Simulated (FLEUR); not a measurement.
# CaMn2As2: cost and accuracy of all numerical settings together

Wanted: the cheapest choice of all numerical settings together that holds the magnetic results of CaMn2As2.

Calculated with FLEUR MaX-R8.1; PBE; all-electron FLAPW, Dirac cores, scalar-relativistic bands.

### 1. The starting structure

It takes space group P-3m1 (No. 164, trigonal). Conventional cell: a = 4.000 Å, b = 4.000 Å, c = 6.996 Å, α = 90.00°, β = 90.00°, γ = 120.00°. Ca has 6 As at 2.99 Å nearest. Mn has 4 As at 2.41 to 2.44 Å nearest. As has 4 Mn at 2.41 to 2.44 Å and 3 Ca at 2.99 Å nearest. Farther neighbours are not listed.

As a file:

```cif
data_structure
_symmetry_space_group_name_H-M 'P 1'
_symmetry_Int_Tables_number 1
_cell_length_a 4.0003
_cell_length_b 4.0003
_cell_length_c 6.9955
_cell_angle_alpha 90.000
_cell_angle_beta 90.000
_cell_angle_gamma 120.000
_cell_volume 96.95
loop_
_atom_site_label
_atom_site_type_symbol
_atom_site_fract_x
_atom_site_fract_y
_atom_site_fract_z
_atom_site_occupancy
Ca1 Ca 0.00000 0.00000 0.00000 1
Mn2 Mn 0.33333 0.66667 0.61587 1
Mn3 Mn 0.66667 0.33333 0.38413 1
As4 As 0.66667 0.33333 0.72910 1
As5 As 0.33333 0.66667 0.27090 1
```

The cell comes from a database of computed structures and need not be the stable phase.

### 2. Rung 1 (Kmax 2.4 1/bohr, mesh 4×4×2), start ferro ++

Kmax, the angular cutoffs and the mesh rise along the ladder, not all at every rung.

inpgen writes inp.xml from crystal.txt; cutoffs, mixing, functional, smearing and local orbitals are then set in the file. The k list default-1 (kpts.xml, not shown) is a Γ-centred 4×4×2 mesh; where the ranks do not divide the number of points, some are split in two of half the weight.

File inp.xml:

```
<?xml version="1.0" encoding="UTF-8" standalone="no"?>
<fleurInput fleurInputVersion="0.39">
   <comment>
      CaMn2As2
   </comment>
   <calculationSetup>
      <cutoffs Kmax="2.4" Gmax="7.2" GmaxXC="7.2" numbands="0"/>
      <scfLoop itmax="90" minDistance="0.00002" maxIterBroyd="15" imix="Anderson" alpha="0.05" precondParam="0.0" spinf="2.0" sdNocoIR="T"/>
      <coreElectrons ctail="T" frcor="F" kcrel="0" coretail_lmax="0"/>
      <xcFunctional name="pbe" relativisticCorrections="F"/>
      <magnetism jspins="2"/>
      <soc l_soc="F" theta="0.0" phi="0.0" spav="F"/>
      <expertModes spex="0" secvar="F"/>
      <geometryOptimization l_f="F" forcealpha="1.0" forcemix="BFGS" epsdisp="0.00001" epsforce="0.00001"/>
      <ldaU l_linMix="F" mixParam="0.05" spinf="1.0"/>
   </calculationSetup>
   <cell>
      <bzIntegration valenceElectrons="70.0" mode="hist" fermiSmearingEnergy="0.00293995">
         <kPointListSelection listName="default-1"/>
         <xi:include xmlns:xi="http://www.w3.org/2001/XInclude" href="kpts.xml"> </xi:include>
      </bzIntegration>
      <xi:include xmlns:xi="http://www.w3.org/2001/XInclude" href="sym.xml"> </xi:include>
      <bulkLattice scale="1.0">
         <bravaisMatrix>
            <row-1>    7.5595426828929027     0.0000000000566918     0.0000000000000000</row-1>
            <row-2>   -3.7797713414936944     6.5467560043468911     0.0000000000000000</row-2>
            <row-3>    0.0000000000000000     0.0000000000000000    13.2196452450536608</row-3>
         </bravaisMatrix>
      </bulkLattice>
   </cell>
   <atomSpecies>
      <species name="Calcium (Ca)" element="Ca" atomicNumber="20">
         <mtSphere radius="2.8" gridPoints="925" logIncrement="0.013"/>
         <atomicCutoffs lmax="6" lnonsphr="4"/>
         <electronConfig flipSpins="F">
            <coreConfig>(1s1/2) (2s1/2) (2p1/2) (2p3/2)</coreConfig>
            <valenceConfig>(3s1/2) (3p1/2) (3p3/2) (4s1/2)</valenceConfig>
         </electronConfig>
         <energyParameters s="4" p="4" d="3" f="4"/>
         <lo type="SCLO" l="0" n="3" eDeriv="0"/>
         <lo type="SCLO" l="1" n="3" eDeriv="0"/>
      </species>
      <species name="Manganese 3.502" element="Mn" atomicNumber="25">
         <mtSphere radius="2.22" gridPoints="735" logIncrement="0.016"/>
         <atomicCutoffs lmax="6" lnonsphr="4"/>
         <electronConfig flipSpins="F">
            <coreConfig>(1s1/2) (2s1/2) (2p1/2) (2p3/2)</coreConfig>
            <valenceConfig>(3s1/2) (3p1/2) (3p3/2) (4s1/2) (3d3/2) (3d5/2)</valenceConfig>
            <stateOccupation state="(3d3/2)" spinUp="1.251" spinDown="0.749"/>
            <stateOccupation state="(3d5/2)" spinUp="3.0" spinDown="0.0"/>
         </electronConfig>
         <energyParameters s="4" p="4" d="3" f="4"/>
         <lo type="SCLO" l="0" n="3" eDeriv="0"/>
         <lo type="SCLO" l="1" n="3" eDeriv="0"/>
      </species>
      <species name="Arsenic (As)" element="As" atomicNumber="33">
         <mtSphere radius="2.22" gridPoints="735" logIncrement="0.017"/>
         <atomicCutoffs lmax="6" lnonsphr="4"/>
         <electronConfig flipSpins="F">
            <coreConfig>(1s1/2) (2s1/2) (2p1/2) (2p3/2) (3s1/2) (3p1/2) (3p3/2)</coreConfig>
            <valenceConfig>(4s1/2) (3d3/2) (3d5/2) (4p1/2) (4p3/2)</valenceConfig>
            <stateOccupation state="(4p1/2)" spinUp="0.500000" spinDown="0.500000"/>
            <stateOccupation state="(4p3/2)" spinUp="1.000000" spinDown="1.000000"/>
         </electronConfig>
         <energyParameters s="4" p="4" d="3" f="4"/>
      </species>
   </atomSpecies>
   <atomGroups>
      <atomGroup species="Calcium (Ca)">
         <relPos label="                   1">.0000000000 .0000000000 .0000000000</relPos>
         <force calculate="T" relaxXYZ="TTT"/>
      </atomGroup>
      <atomGroup species="Manganese 3.502">
         <relPos label="                   2">1.000/3.000 -1.000/3.000 -.3841310000</relPos>
         <relPos label="                   3">-1.000/3.000 1.000/3.000 .3841310000</relPos>
         <force calculate="T" relaxXYZ="TTT"/>
      </atomGroup>
      <atomGroup species="Arsenic (As)">
         <relPos label="                   4">-1.000/3.000 1.000/3.000 -.2709010000</relPos>
         <relPos label="                   5">1.000/3.000 -1.000/3.000 .2709010000</relPos>
         <force calculate="T" relaxXYZ="TTT"/>
      </atomGroup>
   </atomGroups>
   <output dos="F" band="F" slice="F">
      <bandDOS minEnergy="-.5*Htr" maxEnergy="0.5*Htr" sigma="0.015" storeEVData="T"/>
      <plotting iplot="0" polar="F">
         <plot TwoD="T" vec1="  1.0  0.0  0.0" vec2="  0.0  1.0  0.0" vec3="  0.0  0.0  1.0" zero="  0.0  0.0  0.0" file="plot"/>
      </plotting>
      <moessbauerParams electricFieldGradient="F" isomerShift="F" coreHyperfine="F" valenceHyperfine="F"/>
   </output>
</fleurInput>
```

File crystal.txt:

```
CaMn2As2
&input film=F cartesian=F /
4.00033771269  0.00000000003  0.00000000000
-2.00016885637  3.46439408289  0.00000000000
0.00000000000  0.00000000000  6.99553500000
1.8897261246
1.0 1.0 1.0

5
20 0.00000000000  0.00000000000  0.00000000000
25 0.33333333333  0.66666666667  0.61586900000 : 3.502
25 0.66666666667  0.33333333333  0.38413100000 : 3.502
33 0.66666666667  0.33333333333  0.72909900000
33 0.33333333333  0.66666666667  0.27090100000

&kpt div1=4 div2=4 div3=2 gamma=T /
```

Launch:

```console
OMP_NUM_THREADS=1 inpgen -f crystal.txt > inpgen.log  # inp.xml is then edited as shown
OMP_NUM_THREADS=1 mpirun -n 4 fleur_MPI > fleur.log
```

The log of the run:

```text
Welcome to FLEUR        (www.flapw.de)
      MaX-Release 8.1          (www.max-centre.eu)

 ========== k-point set info ==========
 Selected k-point list: default-1
 k-point list type: mesh
 4 x 4 x 2
 Number of k points: 8

 ------------Calculation Setup---------------------------
 Number of MPI-tasks      :            4
 Number of PE/node        :            4
 Number of OMP-threads    :            1
 k-points in parallel     :            4
 pe's per k-point         :            1
 No of k-point loops      :            2
 Eigenvalue solver        :       lapack
 Number of basis functions:          190
 Approximate size of matrices (H+S) per k-point:         0.001 GB
 --------------------------------------------------------
 Iteration:     1   Distance:      20.01882400 me/bohr^3
 Iteration:     2   Distance:      16.94982079 me/bohr^3
 Iteration:     3   Distance:       6.76531825 me/bohr^3
 Iteration:     4   Distance:       7.14447919 me/bohr^3
 Iteration:     5   Distance:       4.51022637 me/bohr^3
 Iteration:     6   Distance:       2.36732657 me/bohr^3
 Iteration:     7   Distance:       2.12282855 me/bohr^3
 Iteration:     8   Distance:       1.04319914 me/bohr^3
 Iteration:     9   Distance:       0.95474811 me/bohr^3
 Iteration:    10   Distance:       0.35560360 me/bohr^3
 Iteration:    11   Distance:       0.29042538 me/bohr^3
 Iteration:    12   Distance:       0.07514402 me/bohr^3
 Iteration:    13   Distance:       0.06859578 me/bohr^3
 Iteration:    14   Distance:       0.02796033 me/bohr^3
 Iteration:    15   Distance:       0.01901501 me/bohr^3
 Iteration:    16   Distance:       0.01243246 me/bohr^3
 Iteration:    17   Distance:       0.00712438 me/bohr^3
 Iteration:    18   Distance:       0.00539881 me/bohr^3
 Iteration:    19   Distance:       0.00304772 me/bohr^3
 Iteration:    20   Distance:       0.00334261 me/bohr^3
 Iteration:    21   Distance:       0.00082321 me/bohr^3
 Iteration:    22   Distance:       0.00042397 me/bohr^3
 Iteration:    23   Distance:       0.00020344 me/bohr^3
 Iteration:    24   Distance:       0.00019914 me/bohr^3
 Iteration:    25   Distance:       0.00006299 me/bohr^3
 Iteration:    26   Distance:       0.00000872 me/bohr^3

 ********************************************************************
 Run finished successfully
 Stop message:
   all done
 ********************************************************************

--- out.xml (last complete iteration) ---
<iteration numberForCurrentRun="   26" overallNumber="   26">
         [... left out ...]
         <bandgap value="0.0140051017" units="eV"/>
         <sumValenceSingleParticleEnergies value="-57.3528366567" units="Htr"/>
         <FermiEnergy value="0.2274319282" units="Htr"/>
         <valenceDensity>
            <mtCharges spin="1">
               <mtCharge atomType="1" total="4.3491114" s="1.0650541" p="3.0434985" d="0.2188702" f="0.0143469"/>
               <mtCharge atomType="2" total="8.0232343" s="1.1438803" p="3.1238378" d="3.7435183" f="0.0073535"/>
               <mtCharge atomType="3" total="6.4917990" s="0.6492764" p="0.8612537" d="4.9539882" f="0.0162428"/>
            </mtCharges>
            <mtCharges spin="2">
               <mtCharge atomType="1" total="4.2965708" s="1.0638071" p="3.0415602" d="0.1741206" f="0.0119393"/>
               <mtCharge atomType="2" total="5.2617985" s="1.1097305" p="3.0869291" d="1.0544934" f="0.0072121"/>
               <mtCharge atomType="3" total="6.5489075" s="0.6476310" p="0.9492651" d="4.9443113" f="0.0043432"/>
            </mtCharges>
            <spinDependentCharge spin="1" total="38.2100430" interstitial="4.8308649" mtSpheres="33.3791782"/>
            <spinDependentCharge spin="2" total="31.7899570" interstitial="3.8719742" mtSpheres="27.9179827"/>
            <totalCharge value="70.0000000000"/>
         </valenceDensity>
         [... left out ...]
         <magneticMomentsInMTSpheres units="muBohr">
            <globalMagMoment atomType="1" vec="0.00000   0.00000   0.05254"/>
            <localMagMoment atomType="1" vec="0.00000   0.00000   0.05254"/>
            <globalMagMoment atomType="2" vec="0.00000   0.00000   2.76144"/>
            <localMagMoment atomType="2" vec="0.00000   0.00000   2.76144"/>
            <globalMagMoment atomType="3" vec="0.00000   0.00000  -0.05711"/>
            <localMagMoment atomType="3" vec="0.00000   0.00000  -0.05711"/>
         </magneticMomentsInMTSpheres>
         [... left out ...]
         <totalEnergy value="    -7518.8644375353" units="Htr">
            <sumOfEigenvalues value="    -4363.5367807479">
               <coreElectrons value="-4306.1839440912"/>
               <valenceElectrons value="-57.3528366567"/>
            </sumOfEigenvalues>
            <densityCoulombPotentialIntegral value="-11618.5554860074"/>
            <densityEffectivePotentialIntegral value="-12018.8276688164"/>
            <chargeDenXCDenIntegral value="-308.1292251800"/>
            <FockExchangeEnergyValence value="0.0000000000"/>
            <FockExchangeEnergyCore value="0.0000000000"/>
         [... left out ...]
            <tkbTimesEntropy value="0.0038303438"/>
            <freeEnergy value="-7518.8682678791"/>
            <extrapolationTo0K value="-7518.8663527072"/>
         </totalEnergy>
         <densityConvergence units="me/bohr^3">
            <chargeDensity spin="1" distance="0.0000059174"/>
            <chargeDensity spin="2" distance="0.0000056203"/>
            <overallChargeDensity distance="0.0000075640"/>
            <spinDensity distance="0.0000087173"/>
         </densityConvergence>
      </iteration>
```

Elapsed: 7.4 s, on 4 MPI ranks of Intel Xeon 6975P-C (Granite Rapids), shared host; peak memory 0.24 GiB.

Spin moment in the muffin-tin sphere by atom:

```
atom  spin moment in the muffin-tin sphere (μB)
 Ca1                                       0.05
 Mn2                                       2.76
 Mn3                                       2.76
 As4                                      -0.06
 As5                                      -0.06
```

Numbers from this step:

- free energy: -204598.8286 eV
- program's band gap on this mesh (in a metal only a level spacing): 0.01401 eV
- magnetization: 6.420 μB
- final state: ferromagnetic, with opposed induced moments

After 26 cycles the largest moment stands at 2.76 μB.

### 3. Rung 1 (Kmax 2.4 1/bohr, mesh 4×4×2), start antiferro +-

The second start gives the energy difference between the two end states, the quantity that is followed up the ladder.

Changes to inp.xml since step 2:

```diff
@@ -55,2 +55,15 @@
       </species>
+      <species name="Manganese -3.502" element="Mn" atomicNumber="25">
+         <mtSphere radius="2.22" gridPoints="735" logIncrement="0.016"/>
+         <atomicCutoffs lmax="6" lnonsphr="4"/>
+         <electronConfig flipSpins="F">
+            <coreConfig>(1s1/2) (2s1/2) (2p1/2) (2p3/2)</coreConfig>
+            <valenceConfig>(3s1/2) (3p1/2) (3p3/2) (4s1/2) (3d3/2) (3d5/2)</valenceConfig>
+            <stateOccupation state="(3d3/2)" spinUp="0.749" spinDown="1.251"/>
+            <stateOccupation state="(3d5/2)" spinUp="0.0" spinDown="3.0"/>
+         </electronConfig>
+         <energyParameters s="4" p="4" d="3" f="4"/>
+         <lo type="SCLO" l="0" n="3" eDeriv="0"/>
+         <lo type="SCLO" l="1" n="3" eDeriv="0"/>
+      </species>
       <species name="Arsenic (As)" element="As" atomicNumber="33">
@@ -74,2 +87,5 @@
          <relPos label="                   2">1.000/3.000 -1.000/3.000 -.3841310000</relPos>
+         <force calculate="T" relaxXYZ="TTT"/>
+      </atomGroup>
+      <atomGroup species="Manganese -3.502">
          <relPos label="                   3">-1.000/3.000 1.000/3.000 .3841310000</relPos>
@@ -79,2 +95,5 @@
          <relPos label="                   4">-1.000/3.000 1.000/3.000 -.2709010000</relPos>
+         <force calculate="T" relaxXYZ="TTT"/>
+      </atomGroup>
+      <atomGroup species="Arsenic (As)">
          <relPos label="                   5">1.000/3.000 -1.000/3.000 .2709010000</relPos>
```

Changes to crystal.txt since step 2:

```diff
@@ -11,3 +11,3 @@
 25 0.33333333333  0.66666666667  0.61586900000 : 3.502
-25 0.66666666667  0.33333333333  0.38413100000 : 3.502
+25 0.66666666667  0.33333333333  0.38413100000 : -3.502
 33 0.66666666667  0.33333333333  0.72909900000
```

The log of the run:

```text
[banner, memory and clock lines left out]
Welcome to FLEUR        (www.flapw.de)
      MaX-Release 8.1          (www.max-centre.eu)

 ========== k-point set info ==========
 Selected k-point list: default-1
 k-point list type: mesh
 4 x 4 x 2
 Number of k points: 8

 [... set-up left out ...]
 Iteration:     1   Distance:      20.38991182 me/bohr^3
 Iteration:     2   Distance:      17.08801562 me/bohr^3
 Iteration:     3   Distance:       6.82590784 me/bohr^3
 Iteration:     4   Distance:       6.57269187 me/bohr^3
 Iteration:     5   Distance:       4.42834885 me/bohr^3
 Iteration:     6   Distance:       1.36011664 me/bohr^3
 Iteration:     7   Distance:       1.16890193 me/bohr^3
 Iteration:     8   Distance:       0.39473713 me/bohr^3
[... lines left out ...]
 Iteration:    19   Distance:       0.00048649 me/bohr^3
 Iteration:    20   Distance:       0.00011210 me/bohr^3
 Iteration:    21   Distance:       0.00010302 me/bohr^3
 Iteration:    22   Distance:       0.00004483 me/bohr^3
 Iteration:    23   Distance:       0.00003438 me/bohr^3
 Iteration:    24   Distance:       0.00001411 me/bohr^3

 ********************************************************************
 Run finished successfully
 Stop message:
   all done
 ********************************************************************

--- out.xml (last complete iteration) ---
<iteration numberForCurrentRun="   24" overallNumber="   24">
         [... left out ...]
         <bandgap value="0.0413880155" units="eV"/>
         <sumValenceSingleParticleEnergies value="-57.3538160431" units="Htr"/>
         <FermiEnergy value="0.2280857256" units="Htr"/>
         [... left out ...]
         <magneticMomentsInMTSpheres units="muBohr">
            <globalMagMoment atomType="1" vec="0.00000   0.00000   0.00000"/>
            <globalMagMoment atomType="2" vec="0.00000   0.00000   3.03860"/>
            <globalMagMoment atomType="3" vec="0.00000   0.00000  -3.03860"/>
            <globalMagMoment atomType="4" vec="0.00000   0.00000  -0.01778"/>
            <globalMagMoment atomType="5" vec="0.00000   0.00000   0.01778"/>
         </magneticMomentsInMTSpheres>
         [... left out ...]
         <totalEnergy value="    -7518.8858291040" units="Htr">
            <sumOfEigenvalues value="    -4363.3924870387">
               <coreElectrons value="-4306.0386709957"/>
               <valenceElectrons value="-57.3538160431"/>
            </sumOfEigenvalues>
         [... left out ...]
            <freeEnergy value="-7518.8875457572"/>
            <extrapolationTo0K value="-7518.8866874306"/>
         </totalEnergy>
         <densityConvergence units="me/bohr^3">
            <chargeDensity spin="1" distance="0.0000090559"/>
            <chargeDensity spin="2" distance="0.0000090688"/>
            <overallChargeDensity distance="0.0000113783"/>
            <spinDensity distance="0.0000141082"/>
         </densityConvergence>
      </iteration>
```

Elapsed: 9.9 s, on 4 MPI ranks; peak memory 0.27 GiB; 39 s of CPU time.

Spin moment in the muffin-tin sphere by atom:

```
atom  spin moment in the muffin-tin sphere (μB)
 Ca1                                       0.00
 Mn2                                       3.04
 Mn3                                      -3.04
 As4                                      -0.02
 As5                                       0.02
```

This step gave:

- free energy: -204599.3531 eV
- program's band gap on this mesh (in a metal only a level spacing): 0.04139 eV
- magnetization: 0 μB
- final state: antiferromagnetic

This start lies -262.3 meV a seeded atom from the first; its largest moment is 3.04 μB.

(Part 1 of 3 ends here.)

[Logs and program files are shortened in this print: banners, set-up blocks, solver, clock and traceback lines can be left out without a mark of their own.]

[Logs are printed without paths, hosts, clocks, repeated set-up lines and the standing remarks that a program may print on its own settings, such as how far it seeks lower states.]

[Hosts, paths, dates, database ids (printed as entryN), source tags and the programs' standing remarks are cut or masked in the printed files.]

[Where a cell is said to come from a database of computed structures, the database is the Materials Project.]
